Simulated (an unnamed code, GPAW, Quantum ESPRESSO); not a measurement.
# Angle-resolved view of the (110) face of bcc Rb (4-atom slab), part 7 of 7

Aim: the bands that angle-resolved photoemission would see on the (110) face of bcc Rb (4-atom slab), and the vacuum level.

unnamed code, Quantum ESPRESSO 7.5 and GPAW 26.7.0; DFT, PBE, plane-wave PAW, default files, scalar-relativistic (the session's first sound run).

So far, work function, upper face (eV): step 3 (relaxing the atoms, PBE) 2.26; step 4 (bands by layer, PBE) 2.26; step 5 (with LDA) 2.41; step 7 (Quantum ESPRESSO: planar potential) 2.26.

### 10. GPAW, plane waves

This step: DFT, PBE, PAW datasets of GPAW, plane waves, scalar-relativistic (GPAW 26.7.0).

GPAW, with its own PAW datasets and plane waves, is a further check on the main run's cell.

run.py

```python
import json
import numpy as np
from ase import Atoms
from ase.parallel import paropen
from gpaw import GPAW, PW, FermiDirac, Mixer, MixerDif, setup_paths

atoms = Atoms(['Rb', 'Rb', 'Rb', 'Rb'],
              cell=[[4.854072, 0.0, 0.0], [-6.472097, 4.576463, 0.0], [0.0, 0.0, 27.890001]],
              scaled_positions=[[0.0, 0.0, 0.713159], [0.0, 0.5, 0.571053], [0.0, 0.0, 0.428947], [0.0, 0.5, 0.286841]],
              pbc=(True, True, True))
params = dict(mode=PW(420),
              xc='PBE',
              kpts={'size': (14, 14, 1), 'gamma': True},
              occupations=FermiDirac(0.05),
              nbands=-18,
              maxiter=200,
              txt='gs.txt',
              mixer=Mixer(0.05, 8, 80))
atoms.calc = calc = GPAW(**params)
atoms.get_potential_energy()
ef = calc.get_fermi_level()
nk, ns = len(calc.get_ibz_k_points()), calc.get_number_of_spins()
out = dict(free=atoms.get_potential_energy(force_consistent=True), ef=ef, nel=calc.get_number_of_electrons(), cell=atoms.cell[:], frac=atoms.get_scaled_positions(wrap=False),
           eig=[[calc.get_eigenvalues(k, s) for k in range(nk)] for s in range(ns)], forces=atoms.get_forces(apply_constraint=False))
out['v'] = calc.get_electrostatic_potential().mean(axis=(0, 1))
out['site_potential'] = calc.get_atomic_electrostatic_potentials()
dos = calc.dos(shift_fermi_level=False)
e = ef + np.arange(-30, 12, 0.05)
out['e'], out['dos'] = e - ef, dos.raw_dos(e, width=0.15)
kpts = [[0.5, 0.0, 0.0], [0.458333, 0.0, 0.0], [0.416667, 0.0, 0.0], [0.375, 0.0, 0.0], ..., [0.025, 0.025, 0.0]]  # list cut here
bands = calc.fixed_density(kpts=kpts, symmetry='off', txt='bands.txt', convergence={'bands': -4})
out['band_e'] = [[bands.get_eigenvalues(k, s) for k in range(len(kpts))] for s in range(ns)]
bands.write('bands.gpw', mode='all')
with paropen('out.json', 'w') as f:
    json.dump(out, f, default=lambda a: a.tolist())
```

Command:

```
$ OMP_NUM_THREADS=1 mpirun -n 4 gpaw python run.py > run.log
```

Numbers of over 12 decimals in the logs are rounded to 6 here.

What it wrote:

```text
__  _  _
 | _ |_)|_||  |
 |__||  | ||/\| - 26.7.0

units:  Angstrom and eV
cores:  4
OpenMP: True

Versions:

Paths:

Git-hashes:

OMP_NUM_THREADS: 1

Environment variables:
  GPAW_CPUPY:          False
  GPAW_DEBUG:          False
  GPAW_MPI_BACKEND:    cgpaw
  GPAW_MPI_OPTIONS:    None
  GPAW_NO_C_EXTENSION: False
  GPAW_NO_GPU_MPI:     False
  GPAW_TRACE:          False
  GPAW_USE_GPUS:       False

Input parameters:
  mode=PW(ecut=420.0),
  kpts=MonkhorstPack(size=(14, 14, 1), gamma=True),
  maxiter=200,
  mixer=Pulay(name='pulay', nmaxold=8, beta=0.05, weight=80, sigma=0.015, g_ss=None),
  nbands=-18,
  occupations=Occupations(name='fermi-dirac', width=0.05, fixmagmom=False),
  xc=XC(name='PBE')

Diagonalizing LCAO Hamiltonian
Converting LCAO to pw mode

               Rb

         Rb

               Rb

         Rb

Atoms  # Å, Bohr magnetons
|   | symbol |         x |        y |         z |    initial magnetic moments |
|---|--------|-----------|----------|-----------|-----------------------------|
| 0 |     Rb |  0.000000 | 0.000000 | 19.890005 | ( 0.0000,  0.0000,  0.0000) |
| 1 |     Rb | -3.236048 | 2.288232 | 15.926669 | ( 0.0000,  0.0000,  0.0000) |
| 2 |     Rb |  0.000000 | 0.000000 | 11.963332 | ( 0.0000,  0.0000,  0.0000) |
| 3 |     Rb | -3.236048 | 2.288232 |  7.999996 | ( 0.0000,  0.0000,  0.0000) |

Unit cell  # Å
| periodic |         x |        y |         z |   lengths |     angles |
|----------|-----------|----------|-----------|-----------|------------|
|      yes |  4.854072 | 0.000000 |  0.000000 |  4.854072 |  90.000000 |
|      yes | -6.472097 | 4.576463 |  0.000000 |  7.926667 |  90.000000 |
|      yes |  0.000000 | 0.000000 | 27.890001 | 27.890001 | 144.735614 |

Number of symmetries: 2
Symmetry operations  # r_c * U_cc + t_c -> r_c
|   | kind |            matrix            |
|---|------|------------------------------|
| 0 |  E   |  1, 0, 0,  0, 1, 0,  0, 0, 1 |
| 1 |  C2  | -1, 0, 0,  0,-1, 0,  0, 0, 1 |

BZ-sampling:
  Number of BZ points: 196
  Number of IBZ points: 100

  Monkhorst-Pack size: [14, 14, 1]
  Monkhorst-Pack shift: [0.035714, 0.035714, 0.0]

K-points  # in reciprocal-cell coordinates
|     |                                coordinates |     weight |
|-----|--------------------------------------------|------------|
|   0 | (  0.00000000,   0.00000000,   0.00000000) | 0.00510204 |
|   1 | (  0.00000000,   0.07142857,   0.00000000) | 0.01020408 |
|   2 | (  0.00000000,   0.14285714,   0.00000000) | 0.01020408 |
|   3 | (  0.00000000,   0.21428571,   0.00000000) | 0.01020408 |
|   4 | (  0.00000000,   0.28571429,   0.00000000) | 0.01020408 |
|   5 | (  0.00000000,   0.35714286,   0.00000000) | 0.01020408 |
|   6 | (  0.00000000,   0.42857143,   0.00000000) | 0.01020408 |
|   7 | (  0.00000000,   0.50000000,   0.00000000) | 0.00510204 |
|   8 | (  0.07142857,  -0.42857143,   0.00000000) | 0.01020408 |
|   9 | (  0.07142857,  -0.35714286,   0.00000000) | 0.01020408 |
| ... |                                            |            |
|  99 | (  0.50000000,   0.50000000,   0.00000000) | 0.00510204 |

Plane wave coefficients: 12172
Cutoff: 420.0 eV

Spin-components: 1 (collinear spins)
Bands:           36
Projectors:      20
Spin-degeneracy: 2
Datatype:        complex128

  Storage: CPU
  Wave functions: 697_017_600 bytes (174_254_400 per core)
  Projectors: 348_508_800 bytes (87_127_200 per core)

Parallelization:
  kpt:    4
  domain: 1
  band:   1

Density:
  Valence electrons: 36.0
  Components: 1
  Grid points: [ 24  40 135]
  Charge: 0.0  # |e|

Potential:
  Grid points: [ 24  40 135]

species:
  Rb:
    name:    Rubidium
    Z:       37.0
    valence: 9
    core:    28
    charge:  0.0  # [|e|]
    file:    Rb.PBE.gz
    compensation charges:
      type: gauss
      rc: 0.38  # [Å]
      lmax: 2
    cutoffs:
      filter: 2.43  # [Å]
      core: 1.99  # [Å]
    projectors
    | kind |    occ | energy [eV] | rcut [Å] |
    |------|--------|-------------|----------|
    |   4s |  2.000 |     -31.879 |    1.376 |
    |   5s |  1.000 |      -2.231 |    1.376 |
    |   4p |  6.000 |     -15.966 |    1.270 |
    |    p |        |      11.245 |    1.270 |
    |    d |        |       0.000 |    1.217 |

    Using partial waves for Rb as LCAO basis

Reference energy: -324413.409693  # eV

eigensolver:
  PPCG
  Converge bands: occupied
  niter=2

density mixing:
  Pulay-Mixer
  Linear mixing parameters: 0.05
  Old densities: 8
  Fourier metric: weight=80, sigma=0.015

occupation numbers:
  Fermi-Dirac:
    width: 0.0500  # eV

poisson solver:
  ecut: 3360.0  # eV

xc functional:
  name: PBE with 2 nearest neighbor stencil

convergence criteria:
- Maximum [total energy] change in last 3 cyles: 0.0005 eV / valence electron
- Maximum integral of absolute [dens]ity change: 0.0001 electrons / valence electron
- Maximum integral of absolute [eigenst]ate change: 4e-08 eV^2 / valence electron
maximum number of iterations: 200

SCF iterations
|iter     |      energy | eigst |  dens |
|---------|-------------|-------|-------|
|iter:   1|   -3.911869 | -0.17 |       |
|iter:   2|   -3.887669 | -2.10 | -1.26 |
|iter:   3|   -3.532843 | -2.53 | -1.30 |
|iter:   4|   -3.372862 | -2.56 | -1.51 |
|iter:   5|   -3.368821 | -3.87 | -1.73 |
|iter:   6|   -3.370222c| -5.03 | -1.76 |
|iter:   7|   -3.378892c| -3.56 | -1.81 |
|iter:   8|   -3.378308c| -5.10 | -2.47 |
|iter:   9|   -3.377971c| -4.88 | -2.64 |
|iter:  10|   -3.377985c| -6.75 | -3.06 |
|iter:  11|   -3.378040c| -6.21 | -3.17 |
|iter:  12|   -3.378043c| -7.72c| -3.72 |
|iter:  13|   -3.378043c| -7.80c| -3.94 |
|iter:  14|   -3.378044c| -8.10c| -4.10c|

Converged in 14 steps
Energy contributions relative to reference atoms: (reference = -324413.409693)

Energy contributions:
  Kinetic:           4.957932
  Coulomb:          -4.159088
  Zero:             -0.138194
  External:          0.000000
  Xc:               -4.023021
  Entropy:          -0.031346
  Spinorbit:         0.000000
  ----------------------------
  Free energy:      -3.393717
  Extrapolated:     -3.378044

dipole moment: (-24.790763, -35.059442, -0.000001)  # |e|*Ang

Fermi level: -0.184
Eigenvalues  # (at kpt = [0.000, 0.000, 0.000])
| band index |      eig [eV] | occ [0-2] |
|------------|---------------|-----------|
|          0 |       -29.233 |     2.000 |
|        ... |               |           |
|         12 |       -13.123 |     2.000 |
|         13 |       -13.112 |     2.000 |
|         14 |       -13.103 |     2.000 |
|         15 |       -13.103 |     2.000 |
|         16 |        -2.074 |     2.000 |
|         17 |        -1.728 |     2.000 |
|         18 |        -1.161 |     2.000 |
|         19 |        -0.469 |     1.993 |
|         20 |         0.528 |     0.000 |
|         21 |         0.923 |     0.000 |
|         22 |         1.483 |     0.000 |
|         23 |         2.177 |     0.000 |
|         24 |         2.247 |     0.000 |
|         25 |         2.467 |     0.000 |
|         26 |         2.642 |     0.000 |
|         27 |         2.972 |     0.000 |
|        ... |               |           |
|         35 |         4.305 |     0.000 |

No gap
No difference between direct/indirect transitions

Forces  # eV/Ang
|       x |       y |        z |
|---------|---------|----------|
| 0.00000 | 0.00000 |  0.00765 |  # Rb   0
| 0.00000 | 0.00000 |  0.00742 |  # Rb   1
| 0.00000 | 0.00000 | -0.00729 |  # Rb   2
| 0.00000 | 0.00000 | -0.00772 |  # Rb   3

```

This step gave:

```
free energy               : -3.394 eV
Fermi energy              : -0.1842 eV
work function, upper face : 2.263 eV
work function, lower face : 2.263 eV
DOS at the Fermi level    : 3.818 states/eV/cell
```

A(k,E), total over k along the path and E. Zero: Fermi level.

Ten even steps from '_' (0.0 eV⁻¹) to '@' (8.8 eV⁻¹), each cell a mean:
```
##--::======++++==++--::....::**%%##++========++====++==::..
++==::==****##******************++++**==--****##****##******
::**##====++::....======----==++++==--****==++--....--++==--
----**%%++::::::::::==--++======--++##++++++--::::::::======
%%@@%%==::::::::::::--++====++--::--====++--::::::::::::++==
==----::..........__..--::--::......::++--..............::--
______::......__......::**==::::::::::::::......____....::++
______..::..........::::__..::----::..__..::..........::::..
________..::::::::::::________....________..::..::::..::..__
__________::::::::::________________________..::::::::..____
____________..::..____________________________..::..________
____________________________________________________________
____________________________________________________________
____________________________________________________________
____________________________________________________________
____________________________________________________________
____________________________________________________________
____________________________________________________________
____________________________________________________________
____________________________________________________________
____________________________________________________________
____________________________________________________________
```
Columns: k along the path (Å⁻¹) from 0 to 4.22 (not evenly spaced); rows upwards: E (eV) from -7.7 to 3.28.

Peaks of A(k,E) at the labelled points: for each region the eleven nearest the zero at most, each over 6 % of that point's highest, and the highest may be left out; weight and spread sum the levels within three half widths or 0.3 eV, so near peaks share levels. Peaks of the spectral function, the first 40 of 112 rows:

| point | weight on | E (eV) | A (1/eV) | weight near the peak | rms spread of levels (eV) |
| --- | --- | --- | --- | --- | --- |
| (½,0) | total | 0.36 | 4.514 | 1 | 0 |
| (½,0) | total | 0.86 | 7.866 | 5 | 0.159 |
| (½,0) | total | 0.9 | 7.877 | 5 | 0.159 |
| (½,0) | total | 1.12 | 10.2 | 5 | 0.15 |
| (½,0) | total | 1.76 | 8.363 | 2 | 0.007 |
| (½,0) | total | 2.66 | 7.914 | 4 | 0.117 |
| (½,0) | total | 2.86 | 10.16 | 5 | 0.138 |
| (½,0) | total | 3.18 | 8.955 | 4 | 0.135 |
| (½,0) | top | 0.36 | 0.747 | 0.151 | 0 |
| (½,0) | top | 0.72 | 1.828 | 0.758 | 0.1 |
| (½,0) | top | 0.92 | 1.86 | 1.254 | 0.169 |
| (½,0) | top | 1.12 | 2.449 | 1.053 | 0.134 |
| (½,0) | top | 1.76 | 3.719 | 0.915 | 0.007 |
| (½,0) | top | 2.62 | 1.92 | 1.119 | 0.12 |
| (½,0) | top | 2.86 | 3.103 | 1.388 | 0.136 |
| (½,0) | top | 3.18 | 1.895 | 0.948 | 0.136 |
| (½,0) | middle | 0.36 | 1.614 | 0.38 | 0 |
| (½,0) | middle | 0.84 | 2.102 | 1.253 | 0.145 |
| (½,0) | middle | 1.12 | 3.437 | 1.538 | 0.155 |
| (½,0) | middle | 1.76 | 0.233 | 0.025 | 0.007 |
| (½,0) | middle | 2.66 | 2.192 | 0.668 | 0.08 |
| (½,0) | middle | 2.98 | 1.764 | 1.1 | 0.117 |
| (½,0) | middle | 3.18 | 3.078 | 1.064 | 0.108 |
| Γ | total | -1.88 | 4.196 | 1 | 0 |
| Γ | total | -1.54 | 4.286 | 1 | 0 |
| Γ | total | -0.98 | 4.167 | 1 | 0 |
| Γ | total | -0.28 | 4.111 | 1 | 0 |
| Γ | total | 0.72 | 4.223 | 1 | 0 |
| Γ | total | 1.1 | 4.287 | 1 | 0 |
| Γ | total | 1.66 | 4.247 | 1 | 0 |
| Γ | total | 2.4 | 7.414 | 3 | 0.123 |
| Γ | total | 2.66 | 5.682 | 4 | 0.184 |
| Γ | total | 2.82 | 5.465 | 2 | 0.088 |
| Γ | total | 3.16 | 5.924 | 3 | 0.109 |
| Γ | top | -1.88 | 0.694 | 0.154 | 0 |
| Γ | top | -1.54 | 1.441 | 0.346 | 0 |
| Γ | top | -0.98 | 1.344 | 0.325 | 0 |
| Γ | top | -0.28 | 0.921 | 0.222 | 0 |
| Γ | top | 0.72 | 1.288 | 0.307 | 0 |
| Γ | top | 1.1 | 1.368 | 0.325 | 0 |

From the Fermi level. Table of planar mean, electrostatic potential by z:

z (Å), planar mean, electrostatic potential (eV) and a bar from the least value:
```
        0       2.26 ##############################
        1       2.26 ##############################
        2       2.26 ##############################
        3       2.26 ##############################
        4       2.24 ##############################
        5       2.13 ##############################
        6       1.71 ############################
        7      -0.07 #######################
        8      -8.13 
        9       0.25 ########################
       10       1.81 #############################
       11       0.05 ########################
       12      -8.04 
       13       0.38 #########################
       14       1.79 #############################
       15      -0.10 #######################
       16      -7.95 #
       17       0.50 #########################
       18       1.80 #############################
       19      -0.27 #######################
       20      -7.84 #
       21       0.31 ########################
       22       1.79 #############################
       23       2.15 ##############################
       24       2.24 ##############################
       25       2.26 ##############################
       26       2.26 ##############################
       27       2.26 ##############################
```

The DOS has structure finer than the step of the table below, so its rows give means over 0.5 eV, whole bins alone (the curve runs from -14.6 to 3 eV). Peaks (eV: height): -13.10: 59.6, 2.70: 11.7.

Table of DOS by E, zero at the Fermi level; means over each step:

| E (eV) | DOS (states/eV/cell) |
| --- | --- |
| -14.0 | 0 |
| -13.5 | 5.32 |
| -13.0 | 41.5 |
| -12.5 | 1.15 |
| -12.0 | 0 |
| -11.5 | 0 |
| -11.0 | 0 |
| -10.5 | 0 |
| -10.0 | 0 |
| -9.5 | 0 |
| -9.0 | 0 |
| -8.5 | 0 |
| -8.0 | 0 |
| -7.5 | 0 |
| -7.0 | 0 |
| -6.5 | 0 |
| -6.0 | 0 |
| -5.5 | 0 |
| -5.0 | 0 |
| -4.5 | 0 |
| -4.0 | 0 |
| -3.5 | 0 |
| -3.0 | 0 |
| -2.5 | 0 |
| -2.0 | 0.223 |
| -1.5 | 1.21 |
| -1.0 | 2.01 |
| -0.5 | 2.73 |
| 0.0 | 3.77 |
| 0.5 | 4.24 |
| 1.0 | 7.31 |
| 1.5 | 8.15 |
| 2.0 | 8.11 |
| 2.5 | 10.5 |

Levels are drawn here with a half width of 0.08 eV, so heights of A(k,E) don't compare between steps with other widths.

### 11. The programs side by side

Same cell, functional and SCF mesh; potentials, basis and cutoffs are each program's own. Levels count from each run's own zero.

| quantity | unnamed code | QE | GPAW |
| --- | --- | --- | --- |
| work function, upper face (eV) | 2.26 | 2.26 | 2.26 |
| level at (½,0) (eV) | 0.36 | 0.37 | 0.37 |
| level at (½,0) (eV) | 0.71 | 0.71 | 0.71 |
| level at (½,0) (eV) | 0.84 | 0.84 | 0.84 |
| level at (½,0) (eV) | 0.93 | 0.93 | 0.93 |
| level at Γ (eV) | -0.98 | -0.98 | -0.98 |
| level at Γ (eV) | -0.28 | -0.28 | -0.28 |
| level at Γ (eV) | 0.71 | 0.71 | 0.71 |
| level at Γ (eV) | 1.11 | 1.11 | 1.11 |
| level at (0,½) (eV) | 0.06 | 0.06 | 0.06 |
| level at (0,½) (eV) | 0.27 | 0.27 | 0.27 |
| level at (0,½) (eV) | 0.92 | 0.92 | 0.92 |
| level at (0,½) (eV) | 1.40 | 1.40 | 1.40 |

### 12. Results

| Item | Value |
| --- | --- |
| work function | 2.26 eV |

What this shows: The Fermi level of the (110) face of bcc Rb (4-atom slab) lies 2.26 eV below the vacuum. At 21.2 eV the valence spectrum has its highest listed peak within 10.8 eV at 0.2 eV (Rb 5s). The shell named is the one with most of the intensity, cross sections included, not always the one with most states there. In the main run, from 1486.7 eV towards hard X-rays the Rb 4s share grows by 17 points, as its cross section falls more slowly with photon energy than those of the shells it gains on. With LDA, the work function moves from 2.26 to 2.41 eV. The plane-wave programs agree on the work function, upper face to 0.01 eV. Over the 12 levels in this table, those of QE differ from the unnamed code's by 0.001 eV on average and 0.004 eV at most, matching each to the nearest level within 0.3 eV. Over the 12 levels in this table, those of GPAW differ from the unnamed code's by 0.000 eV on average and 0.001 eV at most, matching each to the nearest level within 0.3 eV. Small or evenly spaced maxima in the DOS and spectra can be ripples of the k-mesh or the slab's few quantum-well levels. The slab's own atoms span 11.9 Å, so bulk bands appear as a few quantum-well levels, and states of the two faces can mix.

[Logs are printed without paths, hosts, clocks, repeated set-up lines and the standing remarks that a program may print on its own settings, such as how far it seeks lower states.]

[Hosts, paths, dates, database ids (printed as entryN), source tags and the programs' standing remarks are cut or masked in the printed files.]

[Maps of the electrostatic potential energy from the unnamed code leave out the sawtooth potential of an applied field or a dipole correction, so their vacuum need not be flat; work functions include it.]
